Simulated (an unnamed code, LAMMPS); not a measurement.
# Amorphous 73P2O5-20PbO-7Al2O3 (mol %) (88 atoms) in motion

How do the atoms of amorphous 73P2O5-20PbO-7Al2O3 (mol %) (88 atoms) move, and what local order do they keep?

Program: the unnamed code. Level of theory: Kohn-Sham DFT, LDA, PAW (set soft_2), plane waves. Results are calculated unless marked as measured.

## (1) The structure

The cell holds 88 atoms: 22 P, 3 Pb, 2 Al and 61 O. Its edges and angles: a = 10.776 Å, b = 10.776 Å, c = 10.776 Å, α = 90.0°, β = 90.0°, γ = 90.0°. 88 atoms (22 P, 3 Sr, 2 Al, 61 O) placed at random at 2.63 g/cm³, melted at 5000 K for 10 ps at fixed volume with the Morse and Coulomb pair potential with partial charges (Pedone, Malavasi, Menziani, Cormack and Segre, J. Phys. Chem. B 110, 11780 (2006)). Quenched from 5000 K to 300 K at 10 K/ps and fixed volume, held 10 ps at zero pressure, then minimised at fixed cell. Then Sr was replaced by Pb and the cell scaled by 1.008 (the potential has no terms for the new elements, so the cell is a start for a DFT relaxation).

Limits known from the start: The quench rate of 10 K/ps is orders of magnitude faster than experiment, which tends to freeze in extra defects. The starting topology of bonds comes from the classical model, and needn't be the one that DFT or experiment would give. Sampling is at Γ alone, for a cell whose shortest periodic width is 11 Å. No spin–orbit coupling is included, so levels derived from the heavy atoms are approximate.

## (2) The classical run that made the cell

A classical potential supplies the starting structure, since it reaches far longer times than DFT.

This step: classical MD, Morse and Coulomb pair potential with partial charges (Pedone, Malavasi, Menziani, Cormack and Segre, J. Phys. Chem. B 110, 11780 (2006)) (LAMMPS 22 Jul 2025 - Update 4).

The input, in.lmp:

```
# melt-quench of P22Sr3Al2O61
units metal
atom_style charge
boundary p p p
region box block 0 10.7634 0 10.7634 0 10.7634
create_box 4 box
mass 1 30.9738   # P
mass 2 87.6200   # Sr
mass 3 26.9815   # Al
mass 4 15.9990   # O
create_atoms 1 random 22 411068 NULL overlap 1.5 maxtry 2000
create_atoms 2 random 3 411075 NULL overlap 1.5 maxtry 2000
create_atoms 3 random 2 411082 NULL overlap 1.5 maxtry 2000
create_atoms 4 random 61 411089 NULL overlap 1.5 maxtry 2000
pair_style hybrid/overlay pedone 5.5 coul/long 8.0
pair_coeff * * coul/long
pair_coeff 1 4 pedone 0.831326 2.585833 1.800790 1   # P-O
pair_coeff 2 4 pedone 0.019623 1.886000 3.328330 3   # Sr-O
pair_coeff 3 4 pedone 0.361581 1.900442 2.164818 0.9   # Al-O
pair_coeff 4 4 pedone 0.042395 1.379316 3.618701 22   # O-O
set type 1 charge 3
set type 2 charge 1.2
set type 3 charge 1.8
set type 4 charge -1.2
kspace_style pppm 1.0e-4
neigh_modify delay 0 every 1 check yes
thermo_style custom step time temp pe press density
thermo_modify norm yes
timestep 0.002
thermo 100
min_style cg
minimize 1e-4 1e-4 200 2000
reset_timestep 0
velocity all create 5000 411069 mom yes dist gaussian
# [... 14 lines left out ...]
thermo 1666
fix md all npt temp 300 300 0.2 iso 0 0 2
run 5000 post no
unfix md
thermo 100
min_style cg
minimize 0 1e-3 2000 20000
write_dump all custom glass.dump id type xs ys zs modify sort id
```

Command:

```console
lmp -in in.lmp -log none -nocite
```

Output:

```text
LAMMPS (22 Jul 2025 - Update 4)
Created orthogonal box = (0 0 0) to (10.7634 10.7634 10.7634)
Created 22 atoms
Created 3 atoms
Created 2 atoms
Created 61 atoms
PPPM initialization ...
  G vector (1/distance) = 0.38346739
  grid = 12 12 12
  estimated relative force accuracy = 7.2967264e-05
   Step          Time           Temp          PotEng         Press         Density
         0   0              0             -4.2556265      618003.48      2.628988
        95   0.19           0             -20.880464      24441.124      2.628988
Minimization stats:
  Stopping criterion = energy tolerance
  Energy initial, next-to-last, final =
     -4.25562647667623  -20.8786645798841  -20.8804643417899
  Force two-norm initial, final = 361.27279 4.4047447
  Iterations, force evaluations = 95 136
   Step          Time           Temp          PotEng         Press         Density
         0   0              5000          -20.880464      72605.346      2.628988
       500   1              2243.6746     -20.880842      52029.053      2.628988
      1000   2              2136.5047     -20.911063      16831.884      2.628988
   Step          Time           Temp          PotEng         Press         Density
[... 2 lines left out ...]
      2499   4.998          5212.1621     -20.515391      37934.051      2.628988
      3332   6.664          4345.106      -20.395518      28306.484      2.628988
      4165   8.33           5260.224      -20.43587      -30381.349      2.628988
      4998   9.996          5661.6123     -20.388535      4748.3219      2.628988
      5831   11.662         5043.6487     -20.422589      141721.27      2.628988
[... 1 line left out ...]
   Step          Time           Temp          PotEng         Press         Density
[... 12 lines left out ...]
   Step          Time           Temp          PotEng         Press         Density
[... 3 lines left out ...]
    244902   489.804        333.47515     -21.205322      75.79792       2.6737411
    246000   492            287.20564     -21.206501      13174.81       2.6835008
   Step          Time           Temp          PotEng         Press         Density
    246000   492            287.20564     -21.206502      13173.965      2.6835008
    246013   492.026        287.20564     -21.245102      530.12057      2.6835008
Minimization stats:
  Stopping criterion = linesearch alpha is zero
  Energy initial, next-to-last, final =
     -21.2065023998649   -21.245101855703   -21.245101855703
  Force two-norm initial, final = 17.932866 1.1238575
  Iterations, force evaluations = 13 63
```

## (3) Single point at the start

A single point comes first, to see the forces before anything moves.

The input, input.yaml:

```yaml
crystal:
  lattice:
    - [10.77554, 0.0, 0.0]
    - [0.0, 10.77554, 0.0]
    - [0.0, 0.0, 10.77554]
  atoms:
    - { symbol: P, position: [0.35655, 0.87349, 0.46344] }
    - { symbol: P, position: [0.05824, 0.12863, 0.87818] }
    - { symbol: P, position: [0.33518, 0.75256, 0.00721] }
    - { symbol: P, position: [0.3729, 0.46592, 0.33773] }
    - { symbol: P, position: [0.18021, 0.82062, 0.23972] }
    - { symbol: P, position: [0.53361, 0.11383, 0.42509] }
    - { symbol: P, position: [0.16147, 0.9989, 0.63775] }
    - { symbol: P, position: [0.82371, 0.82388, 0.02164] }
    - { symbol: P, position: [0.81103, 0.06984, 0.47395] }
    - { symbol: P, position: [0.21875, 0.49843, 0.92419] }
    - { symbol: P, position: [0.32991, 0.31026, 0.10819] }
    - { symbol: P, position: [0.98656, 0.63663, 0.35493] }
    - { symbol: P, position: [0.48736, 0.08166, 0.13477] }
    - { symbol: P, position: [0.39422, 0.18851, 0.67397] }
    - { symbol: P, position: [0.67009, 0.54324, 0.80537] }
    - { symbol: P, position: [0.73709, 0.32741, 0.4027] }
    - { symbol: P, position: [0.71789, 0.43683, 0.1373] }
    - { symbol: P, position: [0.23877, 0.42953, 0.64522] }
    - { symbol: P, position: [0.98909, 0.75231, 0.62513] }
    - { symbol: P, position: [0.70316, 0.7737, 0.63377] }
    - { symbol: P, position: [0.59145, 0.69625, 0.13385] }
    - { symbol: P, position: [0.00093, 0.01862, 0.13606] }
    - { symbol: Pb, position: [0.08448, 0.27244, 0.3739] }
    - { symbol: Pb, position: [0.68862, 0.0841, 0.83612] }
    - { symbol: Pb, position: [0.88934, 0.33774, 0.69282] }
    - { symbol: Al, position: [0.55189, 0.66925, 0.41628] }
    - { symbol: Al, position: [0.92562, 0.55066, 0.95866] }
    - { symbol: O, position: [0.28274, 0.62494, 0.95718] }
    - { symbol: O, position: [0.06726, 0.87193, 0.6316] }
    - { symbol: O, position: [0.64602, 0.34274, 0.06492] }
    - { symbol: O, position: [0.50966, 0.11927, 0.27669] }
    - { symbol: O, position: [0.99583, 0.69001, 0.49254] }
    - { symbol: O, position: [0.15061, 0.23332, 0.88546] }
    - { symbol: O, position: [0.31279, 0.36016, 0.40802] }
    - { symbol: O, position: [0.10938, 0.07786, 0.53005] }
    - { symbol: O, position: [0.8481, 0.78442, 0.63829] }
    - { symbol: O, position: [0.95731, 0.13064, 0.20271] }
    - { symbol: O, position: [0.4434, 0.9848, 0.4343] }
    - { symbol: O, position: [0.82393, 0.2084, 0.41894] }
    - { symbol: O, position: [0.60717, 0.04706, 0.07304] }
    - { symbol: O, position: [0.24248, 0.77815, 0.11805] }
    - { symbol: O, position: [0.82429, 0.09563, 0.61089] }
    - { symbol: O, position: [0.2354, 0.47531, 0.78498] }
    - { symbol: O, position: [0.46919, 0.16106, 0.5512] }
    - { symbol: O, position: [0.39779, 0.39349, 0.20777] }
    - { symbol: O, position: [0.11213, 0.37419, 0.61567] }
    - { symbol: O, position: [0.41506, 0.19733, 0.08316] }
    - { symbol: O, position: [0.05291, 0.05369, 0.00411] }
    - { symbol: O, position: [0.6724, 0.72151, 0.5056] }
    - { symbol: O, position: [0.862, 0.65754, 0.29557] }
    - { symbol: O, position: [0.74031, 0.3828, 0.27078] }
    - { symbol: O, position: [0.46476, 0.72206, 0.06642] }
    - { symbol: O, position: [0.02348, 0.50206, 0.34974] }
    - { symbol: O, position: [0.26763, 0.85251, 0.34915] }
    - { symbol: O, position: [0.33451, 0.31941, 0.66036] }
    - { symbol: O, position: [0.90734, 0.71022, 0.00161] }
    - { symbol: O, position: [0.70144, 0.77397, 0.08113] }
    - { symbol: O, position: [0.77606, 0.41629, 0.50119] }
    - { symbol: O, position: [0.28342, 0.09651, 0.67264] }
    - { symbol: O, position: [0.33047, 0.84485, 0.90527] }
    - { symbol: O, position: [0.30158, 0.57763, 0.28992] }
    - { symbol: O, position: [0.26902, 0.91021, 0.56983] }
    - { symbol: O, position: [0.49686, 0.51604, 0.3881] }
    - { symbol: O, position: [0.80952, 0.51972, 0.83662] }
    - { symbol: O, position: [0.02489, 0.66265, 0.72548] }
    - { symbol: O, position: [0.60795, 0.58714, 0.92325] }
    - { symbol: O, position: [0.63387, 0.88991, 0.66357] }
    - { symbol: O, position: [0.43265, 0.75877, 0.48373] }
    - { symbol: O, position: [0.88114, 0.96684, 0.41499] }
    - { symbol: O, position: [0.39637, 0.97468, 0.13987] }
    - { symbol: O, position: [0.92802, 0.17953, 0.86019] }
    - { symbol: O, position: [0.66673, 0.05199, 0.44595] }
    - { symbol: O, position: [0.67209, 0.66252, 0.72136] }
    - { symbol: O, position: [0.89795, 0.92019, 0.10218] }
    - { symbol: O, position: [0.2942, 0.40469, 0.00533] }
    - { symbol: O, position: [0.5622, 0.7374, 0.26692] }
    - { symbol: O, position: [0.61023, 0.25928, 0.41554] }
    - { symbol: O, position: [0.79804, 0.88272, 0.89827] }
    - { symbol: O, position: [0.09703, 0.04067, 0.7697] }
    - { symbol: O, position: [0.63904, 0.55961, 0.15419] }
    - { symbol: O, position: [0.10309, 0.9387, 0.20209] }
    - { symbol: O, position: [0.47538, 0.16898, 0.78458] }
    - { symbol: O, position: [0.84034, 0.47125, 0.07553] }
    - { symbol: O, position: [0.61559, 0.43378, 0.74064] }
    - { symbol: O, position: [0.0815, 0.72605, 0.28498] }
    - { symbol: O, position: [0.27668, 0.539, 0.56819] }
    - { symbol: O, position: [0.21467, 0.25948, 0.16903] }
    - { symbol: O, position: [0.08213, 0.50719, 0.95852] }
kpoints:
  mp_grid: { grid: [1, 1, 1] }
hamiltonian:
  xc: lda
scf:
  occupations: { method: fermi_dirac, width: 0.025 }
output:
  forces: true
```

Command:

```console
dft run input.yaml --threads 4 --pin off --max-ram 8192MiB --backend cpu --events-out ev --progress --plain --runs-dir out
```

Output:

```text
Engine: dft, aarch64-unknown-linux-gnu
Pseudopotentials: kind: paw
Pseudopotential: P, paw, valence charge 5, recommended cutoff 420 eV (normal), P.paw
Pseudopotential: Pb, paw, valence charge 14, recommended cutoff 420 eV (normal), Pb.paw
Pseudopotential: Al, paw, valence charge 3, recommended cutoff 420 eV (normal), Al.paw
Pseudopotential: O, paw, valence charge 6, recommended cutoff 420 eV (normal), O.paw
[... 3 lines on functional and potentials left out ...]
Crystal: 88 atoms, lattice volume = 1251.172 Å³
Basis set: ecut = 420 eV, 24405 PW (Γ)
Bands: 350, of which v1, the nominal top of the filled ones, is band 262 counted from 1 (261 counted from 0)
Symmetry: 1 space group operations
Space group: P1 (ITA 1), of the structure as read, at distance tolerance 1.1e-4 Å
k-points: 1
[... 13 lines on functional and potentials left out ...]
Initial density: superposition of atomic densities (neutral atoms: chi_scale 0, normalization atom), corrected by the library's trained network
Initial wavefunctions: pseudopotential atomic-orbital guess
Functional: x = slater, c = lda
SCF iter   1: F=—  HF=-85690.242348 eV  |F-HF|=—  |Δ(HF+E_count)|=         —  Δρ=1.26e-2  dr2=1.91e0  ethr=1.77e-3  ⟨swp⟩=7.0  Hψ=1838  notcnv=0  defer=66
preconditioner: auto → Resta (q_TF=auto, 2.360 Å⁻¹)  ε∞=3.3  [insulator: Δε(μ)=2.298 eV  Ē_g=15.986 eV  σ=0.025 eV  W_gap=1.00  n_scr=256 (ndim 8)  ℏωp=24.0 eV  f_vac=0.185  D(μ)=0.00/eV (n_scr^D=0)  ε∞_Penn≈3.3]
SCF iter   2: F=—  HF=-85689.721992 eV  |F-HF|=—  |Δ(HF+E_count)|=   5.20e-1  Δρ=4.06e-3  dr2=1.80e-1  ethr=3.64e-4  ⟨swp⟩=3.0  Hψ=590  notcnv=0  defer=83
SCF iter   3: F=—  HF=-85689.674609 eV  |F-HF|=—  |Δ(HF+E_count)|=   4.74e-2  Δρ=1.96e-3  dr2=6.31e-2  ethr=3.44e-5  ⟨swp⟩=5.0  Hψ=625  notcnv=0  defer=37
automatic band count: iteration 3 solves 304 bands in place of 350: the levels show a gap, and the empty bands left out lie too high to hold charge; the band table lists the bands solved (type scf.n_extra_bands for more)
SCF iter   4: F=—  HF=-85689.655438 eV  |F-HF|=—  |Δ(HF+E_count)|=   1.92e-2  Δρ=1.06e-3  dr2=1.32e-2  ethr=1.20e-5  ⟨swp⟩=4.0  Hψ=499  notcnv=0  defer=37
SCF iter   5: F=—  HF=-85689.652469 eV  |F-HF|=—  |Δ(HF+E_count)|=   2.97e-3  Δρ=2.93e-4  dr2=1.15e-3  ethr=2.52e-6  ⟨swp⟩=4.0  Hψ=608  notcnv=0  defer=36
SCF iter   6: F=—  HF=-85689.652555 eV  |F-HF|=—  |Δ(HF+E_count)|=   8.61e-5  Δρ=1.40e-4  dr2=2.22e-4  ethr=2.19e-7  ⟨swp⟩=3.0  Hψ=592  notcnv=0  defer=36
SCF iter   7: F=—  HF=-85689.652562 eV  |F-HF|=—  |Δ(HF+E_count)|=   6.33e-6  Δρ=5.23e-5  dr2=3.20e-5  ethr=4.23e-8  ⟨swp⟩=3.0  Hψ=590  notcnv=0  defer=36
SCF iter   8: F=—  HF=-85689.650514 eV  |F-HF|=—  |Δ(HF+E_count)|=   2.05e-3  Δρ=1.70e-5  dr2=3.99e-6  ethr=6.10e-9  ⟨swp⟩=3.0  Hψ=595  notcnv=0  defer=36
SCF iter   9: F=—  HF=-85689.650516 eV  |F-HF|=—  |Δ(HF+E_count)|=   2.21e-6  Δρ=9.56e-6  dr2=1.15e-6  ethr=7.61e-10  ⟨swp⟩=3.0  Hψ=531  notcnv=0  defer=36
SCF iter  10: F=—  HF=-85689.650517 eV  |F-HF|=—  |Δ(HF+E_count)|=   2.89e-7  Δρ=2.57e-6  dr2=1.04e-7  ethr=2.19e-10  ⟨swp⟩=3.0  Hψ=584  notcnv=0  defer=36
SCF iter  11: F=-85689.650517 eV  HF=-85689.650517 eV  |F-HF|=2.07e-8  |Δ(HF+E_count)|=   8.15e-8  Δρ=1.95e-6  dr2=4.04e-8  ethr=1.91e-11  ⟨swp⟩=5.0  Hψ=1090  notcnv=0
SCF 1 converged in 11 iterations: F = -85689.650517 eV  dr2 = 4.04e-8
  greatest PAW one-centre occupation: 0.984 electrons in one spin orbital (limit 2), on the Pb atom at site 24 (counted from 0), in its partial waves of l = 2
SCF converged after 11 iterations
Free energy (F): -85689.650517 eV
Harris-Foulkes:  -85689.650517 eV  (|F-HF|=2.07e-8)
Internal energy: -85689.650517 eV  (E = F + TS)
E sigma→0 (E₀):  -85689.650517 eV
Fermi energy:    4.414979 eV
--- Per-component energies (eV) ---
  E_band       = -3112.205243
  E_kinetic    = 13353.740145
  E_local      = -38764.871519  (includes V_loc(G=0)·N_el)
  E_nonlocal   = 4825.933548
  E_hartree    = 14219.408226
  E_xc         = -6506.854071
  E_vxc        = -7490.784231  (∫ρ·V_xc dr)
  E_paw        = -52079.298936  (= ΣΔE_a)
  E_vpaw       = -3475.196425  (= ΣTr[D̂ρ^β])
  E_aug_tail   = 0.157310  (compensation charges beyond the density's cutoff)
  E_ewald      = -20746.237454
  E_core_change = 8.372236  (= ΣΔE_core)
  E_smearing   = -0.000000  (= −TS)
  E_closure    = 0.000000  (closes the sum)
  Σ components = -85689.650517   (vs F -85689.650517, Δ=0.00e0)
--- Forces (eV/Å), atoms counted from 1 ---
  atom   1  P      1.65072941     0.97397676     1.42587720
  atom   2  P      1.27560840     4.48142775    -0.52761347
  atom   3  P      0.75471310     2.05169293    -3.01385961
  atom   4  P     -3.08440587     1.51732392    -0.48470131
  atom   5  P     -1.18063891    -1.18631420     0.76811458
  atom   6  P      2.22925792     0.77355383    -1.12276655
  atom   7  P     -1.91945706     3.88010985    -3.17532042
  atom   8  P      1.50629284    -1.08825387    -3.93323167
  atom   9  P      0.62497576    -1.16299463     1.20949896
  atom  10  P     -0.62617775    -0.16361380    -0.41858537
  atom  11  P     -2.07167768    -0.75542893     6.09924743
  atom  12  P     -3.95661237    -3.06341257    -0.39450587
  atom  13  P     -0.83292612    -4.53410120     0.16677619
  atom  14  P     -1.21617491    -1.28250274     1.31229751
[...]
atom  87  O      0.31994949     0.40391877    -0.84816088
  atom  88  O      1.05440072    -0.18703694    -0.15461167
  max |Σ_I F_I| component: 8.23e-5 eV/Å
```

Run time: 12 s. Hardware: 4 threads of Arm Neoverse V2, shared host; peak memory 1.4 GiB; 47 s of CPU time.

In the SCF lines HF is the Harris–Foulkes energy and dr2 the Hartree energy of the density residual, in eV; the loop may stop once dr2 is under the threshold and the program's other checks hold. Hψ counts applications of the Hamiltonian.

The run gave:

```yaml
free_energy: -85689.6505 eV
free_energy_per_atom: -973.7460 eV/atom
scf_cycles: 11
r_m_s_force_component: 1.393 eV/Å
longest_force: 6.486 eV/Å
fermi_energy: 4.415 eV
```

The r.m.s. force component of 1.4 eV/Å sets the starting point.

Length of the force by element:

| element | coordination | atoms | mean length of the force (eV/Å) | spread | least | most |
| --- | --- | --- | --- | --- | --- | --- |
| Al | all | 2 | 1.93 | 0.793 | 1.14 | 2.72 |
| O | all | 61 | 1.60 | 0.848 | 0.142 | 4.20 |
| P | all | 22 | 3.39 | 1.44 | 0.771 | 6.49 |
| Pb | all | 3 | 0.959 | 0.608 | 0.280 | 1.76 |

(Continued in part 2 of 3.)

[Logs are printed without paths, hosts, clocks, repeated set-up lines and the standing remarks that a program may print on its own settings, such as how far it seeks lower states.]

[Hosts, paths, dates, database ids (printed as entryN), source tags and the programs' standing remarks are cut or masked in the printed files.]
